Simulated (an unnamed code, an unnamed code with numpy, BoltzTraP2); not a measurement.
## ZnSe (Stilleite): |S| of holes against n = N_ionised, fitted and tested on a withheld row

System: ZnSe (Stilleite), 1 Zn and 1 Se in the cell, space group F-43m. Cell as run: a = 4.008, b = 4.008, c = 4.008 Å, angles 60.0, 60.0, 60.0°, 2 atoms. From the study “ZnSe (Stilleite): polar coupling, polarons and model mobilities”.

Method: DFT LDA, scalar-relativistic, plane waves, PAW (unnamed code). Settings shared by all rows: cutoff 420 eV. The relaxation-time mobilities include in-scattering, computed again from the inputs after a first pass without it. The continuum model cannot tell whether a carrier traps itself on a few atoms, as holes do in many halides and oxides. Two models stand side by side: the polaron model dresses the carrier and counts polar modes alone, while the relaxation-time model keeps the bare mass and adds acoustic and impurity scattering, so their mobilities need not agree. Hellwarth's formula also reads low where kT is well under the phonon energy, by about 3kT/2ħω. These are closed-form models on parabolic, isotropic bands, good for trends.

Parabolic valleys; elastic rates added, polar scattering with in-scattering (Rode's ladder).

Computed values, one withheld:

| n = N_ionised (cm⁻³) | \|S\| of holes (μV/K) |
| --- | --- |
| 1.000e15 | 1143 |
| 1.000e16 | 945 |
| 1.000e17 | 751 |
| 1.000e18 | ? |
| 1.000e19 | 384 |
| 1.000e20 | 191 |

**Question.** Choose a law, fit it, and give the withheld |S| of holes (n = N_ionised = 1.000e18 cm⁻³).

**Law.** For a non-degenerate semiconductor the Seebeck coefficient moves by (k/e) ln 10 = 198 μV/K for each decade of carriers, a straight line in log10 n. Only rows with |S| over 200 μV/K (a picked bound, near the onset of degeneracy) and past any maximum of |S| are used. In symbols, S = c0 + c1 log10 n, with |S| of holes in μV/K.

**Fit.** Least squares on 4 rows: the means are 16.75 for log10 n and 805.75 for the value; the sums about the means are Sxx = 8.75 and Sxy = -1657.25. So c1 = Sxy/Sxx = -189.4 and c0 = 805.75 − c1 × 16.75 = 3978.2.

| n = N_ionised (cm⁻³) | log10 n | computed | fit | computed − fit |
| --- | --- | --- | --- | --- |
| 1.000e15 | 15 | 1143 | 1137.2 | 5.8 |
| 1.000e16 | 16 | 945 | 947.8 | -2.8 |
| 1.000e17 | 17 | 751 | 758.4 | -7.4 |
| 1.000e19 | 19 | 384 | 379.6 | 4.4 |

The slope is -189 μV/K a decade, 95 % of the non-degenerate 198.

**Prediction.** At n = N_ionised = 1.000e18 cm⁻³, log10 n = 18, so the law predicts 569.0 μV/K. The computed value is 567 μV/K, 2.0 below the prediction (0.4 % of it). The row lies between fitted rows, so this is an interpolation. The miss is smaller than the rms residual of the fit, 5.4.

Wall times in the study that this comes from, which may hold more runs than are used here (LDA, ZnSe, 2 atoms), all on 4 threads of Arm Neoverse V2, shared host:

| program | run | k-mesh | cutoff | dense mesh | runs | wall time |
| --- | --- | --- | --- | --- | --- | --- |
| unnamed code | SCF | 6×6×6 | 420 eV | – | 1 | 0.44 s |
| unnamed code | SCF | 8×8×8 | 420 eV | – | 1 | 0.75 s |
| unnamed code | SCF, dense-mesh levels and bands, from a saved state | 8×8×8 | 420 eV | 20×20×20 | 1 | 4.2 s |
| unnamed code | SCF and states at listed k-points, from a saved state | 8×8×8 | 420 eV | – | 1 | 2 s |
| BoltzTraP2 | BoltzTraP2 interpolation and integration | – | – | 20×20×20 | 1 | 4.5 s |
| unnamed code | SCF and states at listed k-points | 6×6×6 | 420 eV | – | 4 | 0.67 to 1 s each |
| unnamed code | relaxation of atoms and states at listed k-points | 6×6×6 | 420 eV | – | 2 | 2.8 to 2.9 s each |
| unnamed code | DFPT phonons | 8×8×8 | 420 eV | – | 1 | 18 s |

[Hosts, paths, dates, database ids (printed as entryN), source tags and the programs' standing remarks are cut or masked in the printed files.]
